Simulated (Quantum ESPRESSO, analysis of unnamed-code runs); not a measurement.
## Vibrations at H_P in BP (F-43m) from displaced atoms (Quantum ESPRESSO)

The cell holds 54 atoms: 27 B, 26 P and 1 H. Cell: a = 9.532 Å, b = 9.532 Å, c = 9.532 Å, α = 60.0°, β = 60.0°, γ = 60.0°. It derives from BP. Nearest the centre at fractional (0.250, 0.583, 0.583): H10 at 0.84 Å, B17 at 2.02 Å, B35 at 2.23 Å, B33 at 2.23 Å, B29 at 2.24 Å, P52 at 3.16 Å, P16 at 3.16 Å, P12 at 3.16 Å.

| Item | Value |
| --- | --- |
| method | Quantum ESPRESSO plane-wave DFT, LDA, GBRV 1.5 LDA potentials; relaxation of all atoms of a defect supercell at fixed charge in a uniform background (and 2 further levels or steps) |
| program | Quantum ESPRESSO 7.5 and analysis of the unnamed code runs 0.2.0 |
| settings of one run | cutoff 612.256 eV, 114 bands, valence H: 1.0, B: 3.0, P: 5.0 e, potential kinds H: us, B: us, P: us, LDA form PZ81 |
| cost | 31 runs, 25 min in all on 4 MPI ranks of Arm Neoverse V1, shared host (the runs of this entry) |
| notes | Limits: harmonic modes at zero temperature, one cell at the zone centre, and LDA’s own bond lengths, which move frequencies by a few per cent; hydrogen in a bridge or a short hydrogen bond is strongly anharmonic, and modes on the outer displaced atoms depend on the cut. |
| atoms displaced | 5 |
| highest modes | 2659, 924 (2 modes), 731, 730 cm⁻¹ |
| highest mode lies on | H10, share 0.92 |

The highest mode lies at 2659 cm⁻¹, with a share of 0.92 on H10. In the relaxed cell the nearest neighbours of H10 are B17 at 1.18 Å, P46 at 2.53 Å and P48 at 2.53 Å.

[Hosts, paths, dates, database ids (printed as entryN), source tags and the programs' standing remarks are cut or masked in the printed files.]
